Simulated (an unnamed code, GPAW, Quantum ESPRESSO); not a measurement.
# Bands by layer and vacuum level of monolayer YCl, part 6 of 7

How far below the vacuum do the levels of monolayer YCl lie, and where along the normal do they sit?

unnamed code, Quantum ESPRESSO 7.5 and GPAW 26.7.0; DFT, PBEsol, plane-wave PAW, default files, scalar-relativistic (the session's first sound run).

So far, work function, upper face (eV): step 3 (relaxing the atoms, PBEsol) 4.63; step 4 (bands by layer, PBEsol) 4.61; step 6 (Quantum ESPRESSO: planar potential) 4.61.

### 9. The same cell in GPAW

This step: DFT, PBEsol, PAW datasets of GPAW, plane waves, scalar-relativistic (GPAW 26.7.0).

GPAW, with its own PAW datasets and plane waves, is a further check on the main run's cell.

File run.py:

```python
import json
import numpy as np
from ase import Atoms
from ase.parallel import paropen
from gpaw import GPAW, PW, FermiDirac, Mixer, MixerDif, setup_paths

setup_paths.insert(0, '.')
atoms = Atoms(['Cl', 'Y', 'Y', 'Cl'],
              cell=[[3.7523, 0.0, 0.0], [-1.87615, 3.249587, 0.0], [0.0, 0.0, 21.149085]],
              scaled_positions=[[0.333333, 0.666667, 0.645642], [0.0, 0.0, 0.565562], [0.666667, 0.333333, 0.434438], [0.333333, 0.666667, 0.354358]],
              pbc=(True, True, True))
params = dict(mode=PW(420),
              xc='PBEsol',
              kpts={'size': (12, 12, 1), 'gamma': True},
              occupations=FermiDirac(0.02),
              nbands=-8,
              maxiter=200,
              txt='gs.txt',
              mixer=Mixer(0.05, 8, 80))
atoms.calc = calc = GPAW(**params)
atoms.get_potential_energy()
ef = calc.get_fermi_level()
nk, ns = len(calc.get_ibz_k_points()), calc.get_number_of_spins()
out = dict(free=atoms.get_potential_energy(force_consistent=True), ef=ef, nel=calc.get_number_of_electrons(), cell=atoms.cell[:], frac=atoms.get_scaled_positions(wrap=False),
           eig=[[calc.get_eigenvalues(k, s) for k in range(nk)] for s in range(ns)], forces=atoms.get_forces(apply_constraint=False))
out['v'] = calc.get_electrostatic_potential().mean(axis=(0, 1))
out['site_potential'] = calc.get_atomic_electrostatic_potentials()
dos = calc.dos(shift_fermi_level=False)
e = ef + np.arange(-30, 12, 0.05)
out['e'], out['dos'] = e - ef, dos.raw_dos(e, width=0.12)
kpts = [[0.333333, 0.333333, 0.0], [0.316667, 0.316667, 0.0], [0.3, 0.3, 0.0], [0.283333, 0.283333, 0.0], ..., [0.35, 0.3, 0.0]]  # list cut here
bands = calc.fixed_density(kpts=kpts, symmetry='off', txt='bands.txt', convergence={'bands': -2})
out['band_e'] = [[bands.get_eigenvalues(k, s) for k in range(len(kpts))] for s in range(ns)]
bands.write('bands.gpw', mode='all')
with paropen('out.json', 'w') as f:
    json.dump(out, f, default=lambda a: a.tolist())
```

Command:

```sh
> gpaw-setup -f PBEsol Cl > setup.log
> gpaw-setup -f PBEsol Y > setup.log
> OMP_NUM_THREADS=1 mpirun -n 4 gpaw python run.py > run.log
```

Numbers of over 12 decimals in the logs are rounded to 6 here.

Log:

```text
__  _  _
 | _ |_)|_||  |
 |__||  | ||/\| - 26.7.0

units:  Angstrom and eV
cores:  4
OpenMP: True

Versions:

Paths:

Git-hashes:

OMP_NUM_THREADS: 1

Environment variables:
  GPAW_CPUPY:          False
  GPAW_DEBUG:          False
  GPAW_MPI_BACKEND:    cgpaw
  GPAW_MPI_OPTIONS:    None
  GPAW_NO_C_EXTENSION: False
  GPAW_NO_GPU_MPI:     False
  GPAW_TRACE:          False
  GPAW_USE_GPUS:       False

Input parameters:
  mode=PW(ecut=420.0),
  kpts=MonkhorstPack(size=(12, 12, 1), gamma=True),
  maxiter=200,
  mixer=Pulay(name='pulay', nmaxold=8, beta=0.05, weight=80, sigma=0.015, g_ss=None),
  nbands=-8,
  occupations=Occupations(name='fermi-dirac', width=0.02, fixmagmom=False),
  xc=XC(name='PBEsol')

Diagonalizing LCAO Hamiltonian
Converting LCAO to pw mode

        Cl

       Y

            Y
        Cl

Atoms  # Å, Bohr magnetons
|   | symbol |         x |        y |         z |    initial magnetic moments |
|---|--------|-----------|----------|-----------|-----------------------------|
| 0 |     Cl | -0.000002 | 2.166392 | 13.654738 | ( 0.0000,  0.0000,  0.0000) |
| 1 |      Y |  0.000000 | 0.000000 | 11.961119 | ( 0.0000,  0.0000,  0.0000) |
| 2 |      Y |  1.876152 | 1.083195 |  9.187966 | ( 0.0000,  0.0000,  0.0000) |
| 3 |     Cl | -0.000002 | 2.166392 |  7.494347 | ( 0.0000,  0.0000,  0.0000) |

Unit cell  # Å
| periodic |         x |        y |         z |   lengths |     angles |
|----------|-----------|----------|-----------|-----------|------------|
|      yes |  3.752300 | 0.000000 |  0.000000 |  3.752300 |  90.000000 |
|      yes | -1.876150 | 3.249587 |  0.000000 |  3.752300 |  90.000000 |
|      yes |  0.000000 | 0.000000 | 21.149085 | 21.149085 | 120.000001 |

Number of symmetries: 1
Symmetry operations  # r_c * U_cc + t_c -> r_c
|   | kind |            matrix            |
|---|------|------------------------------|
| 0 |  E   |  1, 0, 0,  0, 1, 0,  0, 0, 1 |

BZ-sampling:
  Number of BZ points: 144
  Number of IBZ points: 74

  Monkhorst-Pack size: [12, 12, 1]
  Monkhorst-Pack shift: [0.041667, 0.041667, 0.0]

K-points  # in reciprocal-cell coordinates
|     |                                coordinates |     weight |
|-----|--------------------------------------------|------------|
|   0 | ( -0.00000000,  -0.00000000,   0.00000000) | 0.00694444 |
|   1 | ( -0.00000000,   0.08333333,   0.00000000) | 0.01388889 |
|   2 | ( -0.00000000,   0.16666667,   0.00000000) | 0.01388889 |
|   3 | ( -0.00000000,   0.25000000,   0.00000000) | 0.01388889 |
|   4 | ( -0.00000000,   0.33333333,   0.00000000) | 0.01388889 |
|   5 | ( -0.00000000,   0.41666667,   0.00000000) | 0.01388889 |
|   6 | ( -0.00000000,   0.50000000,   0.00000000) | 0.00694444 |
|   7 | (  0.08333333,  -0.41666667,   0.00000000) | 0.01388889 |
|   8 | (  0.08333333,  -0.33333333,   0.00000000) | 0.01388889 |
|   9 | (  0.08333333,  -0.25000000,   0.00000000) | 0.01388889 |
| ... |                                            |            |
|  73 | (  0.50000000,   0.50000000,   0.00000000) | 0.00694444 |

Plane wave coefficients: 5064
Cutoff: 420.0 eV

Spin-components: 1 (collinear spins)
Bands:           26
Projectors:      22
Spin-degeneracy: 2
Datatype:        complex128

  Storage: CPU
  Wave functions: 155_120_576 bytes (38_780_144 per core)
  Projectors: 143_188_224 bytes (35_797_056 per core)

Parallelization:
  kpt:    4
  domain: 1
  band:   1

Density:
  Valence electrons: 36.0
  Components: 1
  Grid points: [ 18  18 100]
  Charge: 0.0  # |e|

Potential:
  Grid points: [ 18  18 100]

species:
  Cl:
    name:    Chlorine
    Z:       17.0
    valence: 7
    core:    10
    charge:  0.0  # [|e|]
    compensation charges:
      type: gauss
      rc: 0.25  # [Å]
      lmax: 2
    cutoffs:
      filter: 1.40  # [Å]
      core: 1.49  # [Å]
    projectors
    | kind |    occ | energy [eV] | rcut [Å] |
    |------|--------|-------------|----------|
    |   3s |  2.000 |     -20.615 |    0.794 |
    |   3p |  5.000 |      -8.561 |    0.794 |
    |    s |        |       6.597 |    0.794 |
    |    p |        |      18.651 |    0.794 |
    |    d |        |       0.000 |    0.794 |

    Using partial waves for Cl as LCAO basis

  Y:
    name:    Yttrium
    Z:       39.0
    valence: 11
    core:    28
    charge:  0.0  # [|e|]
    compensation charges:
      type: gauss
      rc: 0.40  # [Å]
      lmax: 2
    cutoffs:
      filter: 2.39  # [Å]
      core: 1.70  # [Å]
    projectors
    | kind |    occ | energy [eV] | rcut [Å] |
    |------|--------|-------------|----------|
    |   4s |  2.000 |     -47.929 |    1.328 |
    |   5s |  2.000 |      -4.119 |    1.328 |
    |   4p |  6.000 |     -27.892 |    1.318 |
    |   5p |  0.000 |      -1.425 |    1.318 |
    |   4d |  1.000 |      -2.527 |    1.286 |
    |    d |        |      24.684 |    1.286 |

    Using partial waves for Y as LCAO basis

Reference energy: -209147.085823  # eV

eigensolver:
  PPCG
  Converge bands: occupied
  niter=2

density mixing:
  Pulay-Mixer
  Linear mixing parameters: 0.05
  Old densities: 8
  Fourier metric: weight=80, sigma=0.015

occupation numbers:
  Fermi-Dirac:
    width: 0.0200  # eV

poisson solver:
  ecut: 3360.0  # eV

xc functional:
  name: PBEsol with 2 nearest neighbor stencil

convergence criteria:
- Maximum [total energy] change in last 3 cyles: 0.0005 eV / valence electron
- Maximum integral of absolute [dens]ity change: 0.0001 electrons / valence electron
- Maximum integral of absolute [eigenst]ate change: 4e-08 eV^2 / valence electron
maximum number of iterations: 200

SCF iterations
|iter     |      energy | eigst |  dens |
|---------|-------------|-------|-------|
|iter:   1|  -20.408047 | -0.25 |       |
|iter:   2|  -20.262053 | -1.71 | -1.24 |
|iter:   3|  -19.958455 | -1.43 | -1.30 |
|iter:   4|  -19.938574 | -2.74 | -1.52 |
|iter:   5|  -19.906419 | -2.06 | -1.57 |
|iter:   6|  -19.906562 | -3.84 | -1.90 |
|iter:   7|  -19.911494c| -3.33 | -1.96 |
|iter:   8|  -19.911208c| -4.38 | -2.62 |
|iter:   9|  -19.911211c| -4.46 | -2.80 |
|iter:  10|  -19.911173c| -5.77 | -3.45 |
|iter:  11|  -19.911156c| -5.82 | -3.50 |
|iter:  12|  -19.911158c| -7.10 | -3.91 |
|iter:  13|  -19.911156c| -7.61c| -3.92 |
|iter:  14|  -19.911164c| -6.96 | -3.96 |
|iter:  15|  -19.911165c| -7.63c| -4.56c|

Converged in 15 steps
Energy contributions relative to reference atoms: (reference = -209147.085823)

Energy contributions:
  Kinetic:          10.837475
  Coulomb:         -11.114728
  Zero:             -0.444266
  External:          0.000000
  Xc:              -19.179657
  Entropy:          -0.019978
  Spinorbit:         0.000000
  ----------------------------
  Free energy:     -19.921153
  Extrapolated:    -19.911165

dipole moment: (-6.094821, -12.682393, 0.000036)  # |e|*Ang

Fermi level: -0.270
Eigenvalues  # (at kpt = [-0.000, -0.000, 0.000])
| band index |      eig [eV] | occ [0-2] |
|------------|---------------|-----------|
|          0 |       -43.001 |     2.000 |
|        ... |               |           |
|         10 |        -5.796 |     2.000 |
|         11 |        -5.568 |     2.000 |
|         12 |        -4.469 |     2.000 |
|         13 |        -4.469 |     2.000 |
|         14 |        -4.442 |     2.000 |
|         15 |        -4.442 |     2.000 |
|         16 |        -2.145 |     2.000 |
|         17 |        -0.363 |     1.981 |
|         18 |         1.464 |     0.000 |
|         19 |         1.464 |     0.000 |
|         20 |         1.679 |     0.000 |
|         21 |         2.065 |     0.000 |
|         22 |         2.065 |     0.000 |
|         23 |         2.639 |     0.000 |
|         24 |         2.639 |     0.000 |
|         25 |         2.733 |     0.000 |

No gap
No difference between direct/indirect transitions

Forces  # eV/Ang
|        x |        y |        z |
|----------|----------|----------|
|  0.00000 | -0.00000 |  0.05145 |  # Cl   0
| -0.00000 |  0.00000 |  0.06131 |  # Y    1
| -0.00000 |  0.00000 | -0.06156 |  # Y    2
|  0.00000 | -0.00000 | -0.05144 |  # Cl   3

  Forces:   0.242  #

Max RSS: 342.137  # MiB
```

This step gave:

```
free energy               : -19.92 eV
Fermi energy              : -0.2704 eV
work function, upper face : 4.608 eV
work function, lower face : 4.608 eV
DOS at the Fermi level    : 10.68 states/eV/cell
```

A(k,E), total over k along the path and E. Zero: Fermi level.

Values in eV⁻¹, 12 rows by 16 columns, each cell a mean:
```
2.05 2.43 2.60 2.74 3.07 3.33 3.07 3.24 3.22 2.16 1.23 1.00 0.95 0.99 1.36 1.95
0.32 0.42 0.58 0.81 1.35 2.10 2.24 2.22 1.81 1.29 1.10 0.93 0.82 0.96 0.80 0.33
0.65 0.67 0.86 1.15 1.03 0.54 0.42 0.46 0.79 1.18 1.06 0.84 0.78 0.65 0.60 0.64
2.30 2.14 1.52 1.05 0.91 0.89 0.90 0.89 0.89 0.97 1.26 1.88 2.32 2.36 2.34 2.31
0.30 0.44 0.85 0.94 0.74 0.42 0.31 0.35 0.58 0.87 0.96 0.74 0.47 0.41 0.33 0.29
0.11 0.12 0.15 0.23 0.46 0.78 0.89 0.85 0.62 0.33 0.19 0.14 0.13 0.13 0.12 0.11
0.12 0.13 0.14 0.16 0.20 0.24 0.28 0.26 0.22 0.18 0.16 0.15 0.15 0.14 0.13 0.12
0.33 0.36 0.43 0.63 1.02 1.65 2.28 1.98 1.30 0.94 0.73 0.63 0.59 0.49 0.37 0.33
3.03 3.39 3.57 3.71 3.60 2.82 2.09 2.43 3.25 3.50 3.26 3.26 3.29 3.39 3.39 3.04
2.73 2.34 2.13 1.82 1.54 1.65 1.70 1.68 1.59 1.72 2.11 2.09 2.01 2.06 2.27 2.71
0.27 0.28 0.24 0.20 0.18 0.19 0.21 0.20 0.18 0.19 0.24 0.35 0.44 0.40 0.32 0.28
0.09 0.09 0.08 0.08 0.07 0.07 0.07 0.07 0.07 0.07 0.08 0.09 0.10 0.10 0.09 0.09
```
Columns: k along the path (Å⁻¹) from 0 to 2.64; rows upwards: E (eV) from -7.7 to 2.75.

Peaks of A(k,E) at the labelled points: for each region the eleven nearest the zero at most, each over 6 % of that point's highest, and the highest may be left out; weight and spread sum the levels within three half widths or 0.3 eV, so near peaks share levels. Peaks of the spectral function, the first 40 of 47 rows:

```tsv
point	weight on	E (eV)	A (1/eV)	weight near the peak	rms spread of levels (eV)
K	total	-5.14	4.974	6	0.276
K	total	-4.76	4.126	4	0.199
K	total	-0.02	3.616	3	0.17
K	total	2.48	3.524	3	0.239
K	top	-5.14	2.431	2.92	0.275
K	top	-4.76	1.984	1.941	0.199
K	top	-0.02	0.464	0.352	0.159
K	top	2.48	1.026	0.815	0.224
K	middle	-0.02	2.688	2.296	0.172
K	middle	2.48	1.471	1.371	0.249
Γ	total	-5.38	2.59	2	0.114
Γ	total	-4.18	6.442	4	0.014
Γ	total	-1.88	1.692	1	0
Γ	total	-0.1	1.71	1	0
Γ	total	1.78	4.401	5	0.271
Γ	total	2.32	4.042	6	0.414
Γ	top	-5.36	1.149	0.874	0.114
Γ	top	-4.18	3.135	1.954	0.014
Γ	top	-1.88	0.293	0.16	0
Γ	top	-0.1	0.393	0.227	0
Γ	top	1.78	1.03	1.17	0.265
Γ	top	2.32	0.94	1.457	0.427
Γ	middle	-5.5	0.339	0.251	0.107
Γ	middle	-4.18	0.171	0.092	0.014
Γ	middle	-1.88	1.107	0.68	0
Γ	middle	-0.1	0.924	0.545	0
Γ	middle	1.76	2.348	2.66	0.276
Γ	middle	2.32	2.162	3.086	0.4
M	total	-5.74	3.41	2	0.003
M	total	-4.78	4.225	4	0.167
M	total	-4.5	4.159	4	0.167
M	total	-0.5	2.284	3	0.213
M	total	-0.14	3.158	3	0.213
M	total	1.14	1.755	1	0
M	total	2.48	1.708	1	0
M	top	-5.74	1.655	0.973	0.003
M	top	-4.78	2.015	1.93	0.167
M	top	-4.5	2.021	1.93	0.167
M	top	-0.5	0.343	0.448	0.215
M	top	-0.12	0.488	0.448	0.215
```

From the Fermi level. Planar mean, electrostatic potential against z:

```tsv
z (Å)	planar mean, electrostatic potential (eV)
0.0	4.61
0.5	4.61
1.0	4.61
1.5	4.61
2.0	4.61
2.5	4.61
3.0	4.61
3.5	4.61
4.0	4.61
4.5	4.61
5.0	4.60
5.5	4.56
6.0	4.37
6.5	3.28
7.0	-2.28
7.5	-13.4
8.0	-5.04
8.5	-5.66
9.0	-14.9
9.5	-12.2
10.0	-2.38
10.5	1.10
11.0	-0.681
11.5	-8.87
12.0	-16.2
12.5	-8.09
13.0	-3.76
13.5	-11.9
14.0	-5.97
14.5	2.43
15.0	4.21
15.5	4.53
16.0	4.59
16.5	4.61
17.0	4.61
17.5	4.61
18.0	4.61
18.5	4.61
19.0	4.61
19.5	4.61
20.0	4.61
20.5	4.61
21.0	4.61
```

The DOS has structure finer than the step of the table below, so its rows give means over 1 eV, whole bins alone (the curve runs from -24 to 2.6 eV). Peaks (eV: height): -22.7: 30.6, -16.3: 13.1, -4.8: 14.6, 0.0: 10.7, 2.4: 7.01.

Table of DOS by E, zero at the Fermi level; means over each step:

E (eV), DOS (states/eV/cell) and a bar:
```
      -23       11.7 ##############################
      -22        0.3 #
      -21        0.0 
      -20        0.0 
      -19        0.0 
      -18        0.0 
      -17        0.1 
      -16        3.9 ##########
      -15        0.0 
      -14        0.0 
      -13        0.0 
      -12        0.0 
      -11        0.0 
      -10        0.0 
       -9        0.0 
       -8        0.0 
       -7        0.0 
       -6        1.5 ####
       -5        8.2 #####################
       -4        2.2 ######
       -3        0.0 
       -2        0.3 #
       -1        1.4 ####
        0        3.7 ##########
        1        1.0 ##
        2        4.0 ##########
```

Levels are drawn here with a half width of 0.2 eV, so heights of A(k,E) don't compare between steps with other widths.

(Part 6 of 7 ends here.)

[Logs are printed without paths, hosts, clocks, repeated set-up lines and the standing remarks that a program may print on its own settings, such as how far it seeks lower states.]

[Hosts, paths, dates, database ids (printed as entryN), source tags and the programs' standing remarks are cut or masked in the printed files.]

[Maps of the electrostatic potential energy from the unnamed code leave out the sawtooth potential of an applied field or a dipole correction, so their vacuum need not be flat; work functions include it.]
